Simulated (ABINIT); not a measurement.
# Quasiparticle gap of BAs (P6_3mc) in ABINIT, part 2 of 3

Aim: the G0W0 gap of BAs (P6_3mc) on LDA, step by step.

ABINIT 10.8.3; LDA and many-body steps on it, plane waves. Known limits of the many-body steps: not at the basis limit; no spin-orbit coupling; coarse k mesh.

So far. Step 2 (Ground state): The gap is indirect, with the least direct gap 0.93 eV higher.

## (3) Bands along the symmetry lines

Level of this step: DFT, LDA, plane waves, norm-conserving pseudopotentials (ABINIT).

Levels along a band path, at the cheap level, show where the edges lie and whether the meshes to come will hold them.

run.abi reads:

```
acell 3*1.0 Angstrom
rprim 
  3.390934005812 -0.000000000003 0.000000000000
  -1.695467002904 2.936634991591 0.000000000000
  0.000000000000 0.000000000000 5.609546000000
ntypat 2
znucl 5 33
natom 4
typat 1 1 2 2
xred 
  0.333333333333 0.666666666667 0.374676000000
  0.666666666667 0.333333333333 0.874676000000
  0.333333333333 0.666666666667 0.000323000000
  0.666666666667 0.333333333333 0.500323000000
pp_dirpath "pseudos"
pseudos "B.upf, As.upf"
ecut 44
iscf -2
irdden 1
kptopt 0
nkpt 75
kpt 
  0.00000000 0.00000000 0.00000000
  0.06250000 0.00000000 0.00000000
  0.12500000 0.00000000 0.00000000
  0.18750000 0.00000000 0.00000000
  0.25000000 0.00000000 0.00000000
  0.31250000 0.00000000 0.00000000
  0.37500000 0.00000000 0.00000000
  0.43750000 0.00000000 0.00000000
  0.50000000 0.00000000 0.00000000
  0.47916667 0.04166667 0.00000000
  0.45833333 0.08333333 0.00000000
  0.43750000 0.12500000 0.00000000
  0.41666666 0.16666666 0.00000000
  0.39583333 0.20833333 0.00000000
  0.37500000 0.25000000 0.00000000
  0.35416666 0.29166666 0.00000000
  0.33333333 0.33333333 0.00000000
  0.29166666 0.29166666 0.00000000
  0.25000000 0.25000000 0.00000000
  0.20833333 0.20833333 0.00000000
  0.16666666 0.16666666 0.00000000
  0.12500000 0.12500000 0.00000000
  0.08333333 0.08333333 0.00000000
  0.04166667 0.04166667 0.00000000
  0.00000000 0.00000000 0.00000000
  0.00000000 0.00000000 0.06250000
  0.00000000 0.00000000 0.12500000
  0.00000000 0.00000000 0.18750000
  0.00000000 0.00000000 0.25000000
  0.00000000 0.00000000 0.31250000
  0.00000000 0.00000000 0.37500000
  0.00000000 0.00000000 0.43750000
  0.00000000 0.00000000 0.50000000
  0.06250000 0.00000000 0.50000000
  0.12500000 0.00000000 0.50000000
  0.18750000 0.00000000 0.50000000
  0.25000000 0.00000000 0.50000000
  0.31250000 0.00000000 0.50000000
  0.37500000 0.00000000 0.50000000
  0.43750000 0.00000000 0.50000000
  0.50000000 0.00000000 0.50000000
  0.47916667 0.04166667 0.50000000
  0.45833333 0.08333333 0.50000000
  0.43750000 0.12500000 0.50000000
  0.41666666 0.16666666 0.50000000
  0.39583333 0.20833333 0.50000000
  0.37500000 0.25000000 0.50000000
  0.35416666 0.29166666 0.50000000
  0.33333333 0.33333333 0.50000000
  0.29166666 0.29166666 0.50000000
  0.25000000 0.25000000 0.50000000
  0.20833333 0.20833333 0.50000000
  0.16666666 0.16666666 0.50000000
  0.12500000 0.12500000 0.50000000
  0.08333333 0.08333333 0.50000000
  0.04166667 0.04166667 0.50000000
  0.00000000 0.00000000 0.50000000
  0.50000000 0.00000000 0.50000000
  0.50000000 0.00000000 0.43750000
  0.50000000 0.00000000 0.37500000
  0.50000000 0.00000000 0.31250000
  0.50000000 0.00000000 0.25000000
  0.50000000 0.00000000 0.18750000
  0.50000000 0.00000000 0.12500000
  0.50000000 0.00000000 0.06250000
  0.50000000 0.00000000 0.00000000
  0.33333333 0.33333333 0.50000000
  0.33333333 0.33333333 0.43750000
  0.33333333 0.33333333 0.37500000
  0.33333333 0.33333333 0.31250000
  0.33333333 0.33333333 0.25000000
  0.33333333 0.33333333 0.18750000
  0.33333333 0.33333333 0.12500000
  0.33333333 0.33333333 0.06250000
  0.33333333 0.33333333 0.00000000
istwfk *1
nband 37
nbdbuf 6
tolwfr 1e-07
nstep 50
prtwf 0
prtvol 0
indata_prefix "in"
outdata_prefix "out"
tmpdata_prefix "tmp"
```

Launch:

```sh
OMP_NUM_THREADS=1 mpirun -n 8 abinit run.abi > log
```

Numbers of over 12 decimals in the logs are rounded to 6 here.

The program printed:

```text
.Version 10.8.3 of ABINIT. v10.8.2 released Aug 2026.

 Symmetries : space group P6_3 m c (#186); Bravais hP (primitive hexag.)
[... echo of the input left out ...]
== DATASET  1 ==================================================================
-   mpi_nproc: 8, omp_nthreads: 1 (-1 if OMP is not activated)

--- !DatasetInfo
iteration_state: {dtset: 1, }
dimensions: {natom: 4, nkpt: 75, mband: 37, nsppol: 1, nspinor: 1, nspden: 1, mpw: 5300, }
cutoff_energies: {ecut:  44.0, pawecutdg:  -1.0, }
electrons: {nelect:   5.20000000E+01, charge:   0.00000000E+00, occopt:   1.00000000E+00, tsmear:   1.00000000E-02, }

 Real(R)+Recip(G) space primitive vectors, cartesian coordinates (Bohr,Bohr^-1):
 R(1)=  6.4079366  0.0000000  0.0000000  G(1)=  0.1560565  0.0900992  0.0000000
 R(2)= -3.2039683  5.5494359  0.0000000  G(2)=  0.0000000  0.1801985  0.0000000
 R(3)=  0.0000000  0.0000000 10.6005056  G(3)=  0.0000000  0.0000000  0.0943351
 Unit cell volume ucvol=  3.7695857E+02 bohr^3
 Angles (23,13,12)=  9.00000000E+01  9.00000000E+01  1.20000000E+02 degrees

 getcut: wavevector=  0.0000  0.0000  0.0000  ngfft=  40  40  64
         ecut(hartree)=     44.000   => boxcut(ratio)=   2.02191

--- Pseudopotential description ------------------------------------------------
- B Generated using ONCVPSP code by D. R. Hamann
-  5.00000   3.00000  180309                  znucl, zion, pspdat
12 -1012 1 -1 1498                            pspcod,pspxc,lmax,lloc,mmax
     nproj     2     2     0
  pspatm : epsatm=    3.19369156
         --- l  ekb(1:nproj) -->
             0    8.437831    1.245441
             1   -3.670611   -0.766497
 pspatm: atomic psp has been read  and splines computed

- As Generated using ONCVPSP code by D. R. Hamann
- 33.00000  23.00000  180309                  znucl, zion, pspdat
12 -1012 2 -1 1326                            pspcod,pspxc,lmax,lloc,mmax
     nproj     2     2     2
  pspatm : epsatm=   24.70505022
         --- l  ekb(1:nproj) -->
             0    4.065557   -2.237212
[...]
pspatm: atomic psp has been read  and splines computed

--------------------------------------------------------------------------------

================================================================================
 prteigrs : about to open file out_EIG
 Non-SCF case, kpt    1 (  0.00000  0.00000  0.00000), residuals and eigenvalues=
  6.11E-08  5.46E-08  9.80E-09  3.57E-08  9.74E-09  1.57E-08  9.22E-09  3.28E-08
  1.70E-08  1.96E-08  3.17E-08  5.76E-08  2.03E-08  2.90E-08  1.75E-08  7.61E-08
  1.36E-08  5.19E-08  4.26E-08  7.05E-08  9.64E-08  2.55E-08  2.23E-08  3.08E-08
[...]
7.90E-08  2.57E-07  9.02E-06  9.33E-05  5.60E-04
 -6.5071E+00 -6.5071E+00 -4.4448E+00 -4.4448E+00 -4.4447E+00 -4.4447E+00
 -4.4446E+00 -4.4446E+00 -1.0456E+00 -1.0455E+00 -1.0454E+00 -1.0454E+00
 -1.0453E+00 -1.0453E+00 -1.0449E+00 -1.0449E+00 -1.0446E+00 -1.0446E+00
[...]
Non-SCF case, kpt   74 (  0.33333  0.33333  0.06250), residuals and eigenvalues=
[...]
6.9200E-01
 Non-SCF case, kpt   75 (  0.33333  0.33333  0.00000), residuals and eigenvalues=
[...]
1.1024E-01  1.1889E-01  3.3254E-01  4.9950E-01  4.9950E-01  5.5075E-01
  5.5075E-01  5.6304E-01  5.9641E-01  5.9641E-01  6.5206E-01  6.5212E-01
  6.8607E-01

--- !ResultsGS
iteration_state: {dtset: 1, }
comment   : Summary of ground state results
lattice_vectors:
- [  6.4079366,  -0.0000000,   0.0000000, ]
- [ -3.2039683,   5.5494359,   0.0000000, ]
- [  0.0000000,   0.0000000,  10.6005056, ]
lattice_lengths: [   6.40794,    6.40794,   10.60051, ]
lattice_angles: [ 90.000,  90.000, 120.000, ] # degrees, (23, 13, 12)
lattice_volume:   3.7695857E+02
convergence: {deltae:  0.000E+00, res2:  0.000E+00, residm:  9.982E-08, diffor:  0.000E+00, }
etotal    :  -6.22551376E+02
entropy   :   0.00000000E+00
fermie    :   2.81918995E-01
cartesian_stress_tensor: null
pressure_GPa: null
xred      :
- [  3.3333E-01,   6.6667E-01,   3.7468E-01,  B]
- [  6.6667E-01,   3.3333E-01,   8.7468E-01,  B]
- [  3.3333E-01,   6.6667E-01,   3.2300E-04, As]
- [  6.6667E-01,   3.3333E-01,   5.0032E-01, As]
cartesian_forces: null
force_length_stats: {min: null, max: null, mean: null, }

 Integrated electronic density in atomic spheres:
 ------------------------------------------------
 Atom  Sphere_radius  Integrated_density
[...]
================================================================================

 ----iterations are completed or convergence reached----

 Mean square residual over all n,k,spin=   45.895E-09; max=  99.816E-09
 reduced coordinates (array xred) for    4 atoms
[...]
0.333333333333      0.666666666667      0.000323000000
       0.666666666667      0.333333333333      0.500323000000

 cartesian coordinates (angstrom) at end:
    1      1.33e-12     1.957757     2.101762
    2      1.695467     0.978878     4.906535
    3      1.33e-12     1.957757     0.00181188
    4      1.695467     0.978878     2.806585
 length scales=  1.889726125908  1.889726125908  1.889726125908 bohr
              =  1.000000000000  1.000000000000  1.000000000000 angstroms
 prteigrs : about to open file out_EIG
 Eigenvalues (hartree) for nkpt=  75  k points:
 kpt#   1, nband= 37, wtk=  1.00000, kpt=  0.0000  0.0000  0.0000 (reduced coord)
[...]
kpt#   2, nband= 37, wtk=  1.00000, kpt=  0.0625  0.0000  0.0000 (reduced coord)
[...]
kpt#   3, nband= 37, wtk=  1.00000, kpt=  0.1250  0.0000  0.0000 (reduced coord)
[...]
kpt#  74, nband= 37, wtk=  1.00000, kpt=  0.3333  0.3333  0.0625 (reduced coord)
[...]
0.60222    0.60222    0.65614    0.65686    0.69200
 kpt#  75, nband= 37, wtk=  1.00000, kpt=  0.3333  0.3333  0.0000 (reduced coord)
[...]
-1.04469   -1.04456   -0.15157   -0.15157    0.01265    0.01265    0.02849    0.11024
   0.11024    0.11889    0.33254    0.49950    0.49950    0.55075    0.55075    0.56304
   0.59641    0.59641    0.65206    0.65212    0.68607

== END DATASET(S) ==============================================================
================================================================================

 -outvars: echo values of variables after computation  --------
            nband          37
             nkpt          75
          spgroup         186
 [... the other variables as echoed above ...]

 Calculation completed.
```

Elapsed: 18 s, on 8 MPI ranks of AMD EPYC 9B45 (Zen 5), shared host; peak memory 0.8 GiB.

This step gave:

```
gap                        : 1.102 eV
k of the valence top       : 0, 0, 0
k of the conduction bottom : 0.5, 0, 0
least direct gap           : 2.029 eV
```

The gap is 1.102 eV, as in the run before at this level.

Electronic bands along the path, in eV, zero at the top of the highest filled band:

```csv
point,band 23,band 24,band 25,band 26,band 27,band 28,band 29,band 30
Γ,-2.03,-0.35,0.00,0.00,2.03,2.71,2.71,3.03
halfway,-3.72,-3.31,-1.76,-1.20,1.69,3.81,4.23,4.26
M,-6.01,-4.13,-3.87,-2.00,1.10,3.59,4.12,4.57
halfway,-6.06,-5.18,-4.00,-3.34,2.24,3.28,5.19,5.95
K,-6.90,-4.67,-4.67,-4.44,1.38,5.92,5.92,7.32
halfway,-4.59,-3.98,-2.12,-1.98,3.02,3.43,4.18,4.60
Γ,-2.03,-0.35,0.00,0.00,2.03,2.71,2.71,3.03
halfway,-1.82,-1.82,-0.45,-0.45,2.21,3.18,3.18,3.32
A,-1.23,-1.23,-1.23,-1.23,2.72,2.72,4.12,4.12
halfway,-3.77,-3.77,-2.46,-2.46,2.31,2.31,4.88,4.88
L,-3.27,-3.27,-3.23,-3.23,1.68,1.68,2.78,2.78
halfway,-4.85,-4.85,-2.90,-2.90,2.45,2.45,4.20,4.20
H,-5.95,-5.95,-2.74,-2.74,2.67,2.67,4.85,4.85
halfway,-3.69,-3.69,-3.41,-3.41,3.39,3.39,4.68,4.68
A,-1.23,-1.23,-1.23,-1.23,2.72,2.72,4.12,4.12
jump to L,-3.27,-3.27,-3.23,-3.23,1.68,1.68,2.78,2.78
halfway,-4.94,-3.90,-3.13,-2.45,1.33,2.08,3.63,4.80
M,-6.01,-4.13,-3.87,-2.00,1.10,3.59,4.12,4.57
jump to H,-5.95,-5.95,-2.74,-2.74,2.67,2.67,4.85,4.85
halfway,-6.65,-4.99,-3.71,-3.71,2.45,4.13,4.13,7.06
K,-6.90,-4.67,-4.67,-4.44,1.38,5.92,5.92,7.32
```

## (4) Empty states on the mesh, 3×3×2 mesh, 693 bands

The sums over transitions need many empty states on a uniform mesh; this step solves for them.

run.abi reads:

```
acell 3*1.0 Angstrom
rprim 
  3.390934005812 -0.000000000003 0.000000000000
  -1.695467002904 2.936634991591 0.000000000000
  0.000000000000 0.000000000000 5.609546000000
ntypat 2
znucl 5 33
natom 4
typat 1 1 2 2
xred 
  0.333333333333 0.666666666667 0.374676000000
  0.666666666667 0.333333333333 0.874676000000
  0.333333333333 0.666666666667 0.000323000000
  0.666666666667 0.333333333333 0.500323000000
pp_dirpath "pseudos"
pseudos "B.upf, As.upf"
ecut 44
ngkpt 3 3 2
nshiftk 1
shiftk 0 0 0
kptopt 1
chksymbreak 0
irdden 1
istwfk *1
nband 693
prtvol 0
optdriver 6
gwr_task "HDIAGO"
paral_kgb 0
occopt 1
indata_prefix "in"
outdata_prefix "out"
tmpdata_prefix "tmp"
```

The program printed:

```text
[banner, memory and clock lines left out]
.Version 10.8.3 of ABINIT. v10.8.2 released Aug 2026.

 Symmetries : space group P6_3 m c (#186); Bravais hP (primitive hexag.)
[... echo of the input left out ...]
== DATASET  1 ==================================================================
-   mpi_nproc: 8, omp_nthreads: 1 (-1 if OMP is not activated)

--- !DatasetInfo
iteration_state: {dtset: 1, }
dimensions: {natom: 4, nkpt: 6, mband: 693, nsppol: 1, nspinor: 1, nspden: 1, mpw: 5275, }
cutoff_energies: {ecut:  44.0, pawecutdg:  -1.0, }
electrons: {nelect:   5.20000000E+01, charge:   0.00000000E+00, occopt:   1.00000000E+00, tsmear:   1.00000000E-02, }

.Using double precision arithmetic; gwpc =  8

- Reading GS density from: in_DEN

--- Pseudopotential description ------------------------------------------------
- B Generated using ONCVPSP code by D. R. Hamann
-  5.00000   3.00000  180309                  znucl, zion, pspdat
12 -1012 1 -1 1498                            pspcod,pspxc,lmax,lloc,mmax
     nproj     2     2     0
  pspatm : epsatm=    3.19369156
         --- l  ekb(1:nproj) -->
             0    8.437831    1.245441
             1   -3.670611   -0.766497
 pspatm: atomic psp has been read  and splines computed

- As Generated using ONCVPSP code by D. R. Hamann
- 33.00000  23.00000  180309                  znucl, zion, pspdat
12 -1012 2 -1 1326                            pspcod,pspxc,lmax,lloc,mmax
     nproj     2     2     2
  pspatm : epsatm=   24.70505022
         --- l  ekb(1:nproj) -->
             0    4.065557   -2.237212
             1   -6.627970   -2.087645
             2  -10.058836   -4.332574
 pspatm: atomic psp has been read  and splines computed

   2.90146914E+03                                ecore*ucvol(ha*bohr**3)

 Total charge density [el/Bohr^3]
)     Maximum=    7.1172E+00  at reduced coord.    0.7500    0.3750    0.5000
)     Minimum=    3.9378E-03  at reduced coord.    0.0000    0.0000    0.2031
   Integrated=    5.2000E+01

 === KS gaps after direct diagonalization ===
 Indirect band gap semiconductor
 Fundamental gap:     1.377 (eV)
   VBM:     7.671 (eV) at k: [ 0.0000E+00,  0.0000E+00,  0.0000E+00]
   CBM:     9.049 (eV) at k: [ 3.3333E-01,  3.3333E-01,  0.0000E+00]
 Direct gap:         2.029 (eV) at k: [ 0.0000E+00,  0.0000E+00,  0.0000E+00]

== END DATASET(S) ==============================================================

 -outvars: echo values of variables after computation  --------
           etotal      0.0000000000E+00
            nband         693
             nkpt           6
          spgroup         186
 [... the other variables as echoed above ...]

 Calculation completed.
```

Run time: 41 s. Hardware: 8 MPI ranks; peak memory 11 GiB.

This step gave:

* gap: 1.377 eV
* k of the valence top: 0, 0, 0
* k of the conduction bottom: 0.3333, 0.3333, 0
* least direct gap: 2.029 eV
* k points computed: 6
* lowest point of the top converged band, above the valence top: 285.1768 eV

On this mesh the gap is 1.377 eV. The earlier step found 1.102 eV, so this mesh misses an edge.

## (5) Screening, 3×3×2 mesh, 685 bands, screening to 375.5 eV

The RPA dielectric matrix is built and inverted for each q.

This step: RPA screening on LDA, plane waves, norm-conserving pseudopotentials.

run.abi, as its differences from that of step 4:

```diff
@@ -22,10 +22,11 @@
 chksymbreak 0
-irdden 1
 istwfk *1
-nband 693
-prtvol 0
-optdriver 6
-gwr_task "HDIAGO"
-paral_kgb 0
 occopt 1
+irdwfk 1
+optdriver 3
+nband 685
+ecuteps 13.8
+inclvkb 2
+awtr 1
+symchi 1
 indata_prefix "in"
```

The program printed:

```text
.Version 10.8.3 of ABINIT. v10.8.2 released Aug 2026.

 Symmetries : space group P6_3 m c (#186); Bravais hP (primitive hexag.)
[... echo of the input left out ...]
== DATASET  1 ==================================================================
-   mpi_nproc: 8, omp_nthreads: 1 (-1 if OMP is not activated)

--- !DatasetInfo
iteration_state: {dtset: 1, }
dimensions: {natom: 4, nkpt: 6, mband: 685, nsppol: 1, nspinor: 1, nspden: 1, mpw: 5275, }
cutoff_energies: {ecut:  44.0, pawecutdg:  -1.0, }
electrons: {nelect:   5.20000000E+01, charge:   0.00000000E+00, occopt:   1.00000000E+00, tsmear:   1.00000000E-02, }

 SCREENING: Calculation of the susceptibility and dielectric matrices

 Based on a program developped by R.W. Godby, V. Olevano, G. Onida, and L. Reining.
 Incorporated in ABINIT by V. Olevano, G.-M. Rignanese, and M. Torrent.
.Using double precision arithmetic ; gwpc =  8

[... cell and pseudopotentials left out ...]
--------------------------------------------------------------------------------

 ==== K-mesh for the wavefunctions ====
 Number of points in the irreducible wedge :     6
[... list of points left out ...]
 Together with 12 symmetry operations and time-reversal symmetry
 yields    18 points in the full Brillouin Zone.

 ==== Q-mesh for the screening function ====
 Number of points in the irreducible wedge :     6
[... list of points left out ...]
 Together with 12 symmetry operations and time-reversal symmetry
 yields    18 points in the full Brillouin Zone.

 setmesh: FFT mesh size selected  =    25x   25x   50
          total number of points  =        31250

 vcoul_init : cutoff-mode = AUXILIARY_FUNCTION
 q-points for optical limit:   1
     1)      0.000010    0.000020    0.000030

- screening: taking advantage of time-reversal symmetry
- Maximum band index for partially occupied states nbvw = 26
- Remaining bands to be divided among processors   nbcw = 659
- Number of bands treated by each node ~82

 Number of electrons calculated from density =   52.0000; Expected =   52.0000
 average of density, n =  0.137946
 r_s =    1.2006
 omega_plasma =   35.8270 [eV]

 calculating chi0 at frequencies [eV] :
  1    0.000000E+00    0.000000E+00
  2    0.000000E+00    3.582700E+01

--------------------------------------------------------------------------------
  q-point number  1        q = ( 0.000000, 0.000000, 0.000000) [r.l.u.]
--------------------------------------------------------------------------------
[... chi0 elements left out ...]
 For q-point:  0.000010 0.000020 0.000030
  dielectric constant =  14.1298
  dielectric constant without local fields =  15.6639

  Average fulfillment of the sum rule on Im[epsilon] for q-point    1 :     88.59  [%]
[... wings left out ...]
  q-point number  2        q = ( 0.333333, 0.000000, 0.000000) [r.l.u.]
--------------------------------------------------------------------------------
[... chi0 elements left out ...]
  Average fulfillment of the sum rule on Im[epsilon] for q-point    2 :     91.27  [%]

 [... 4 further q-points ...]
```

It took 2.5 min on 8 MPI ranks; peak memory 4 GiB.

This step gave:

- ε∞ with local fields, on this mesh, along the program's q direction: 14.13
- the same without local fields: 15.66
- plasma frequency: 35.83 eV
- plane waves in the screening matrix: 941

Local fields lower ε∞ by 10 %. On a Γ-centred mesh this coarse the value itself is usually too large, while a short band sum pulls it down.

(Continued in part 3 of 3.)

[Paths, hosts, dates, memory and timing lines, banners, echoed tables and standing remarks are left out of the program output.]

[Logs are printed without paths, hosts, clocks, repeated set-up lines and the standing remarks that a program may print on its own settings, such as how far it seeks lower states.]

[Runs of the session that timed out or met a known fault of the program may be left out.]

[Hosts, paths, dates, database ids (printed as entryN), source tags and the programs' standing remarks are cut or masked in the printed files.]

[G0W0 gaps are taken among the corrected bands and points alone; a level outside them can change the order at an edge.]

[Where the unnamed code stands beside ABINIT at settings called matched, ABINIT's density can come from a denser mesh and the files from another edition; pairs whose starting gaps differed by over 0.03 eV were left out, so agreement reads better than it is.]
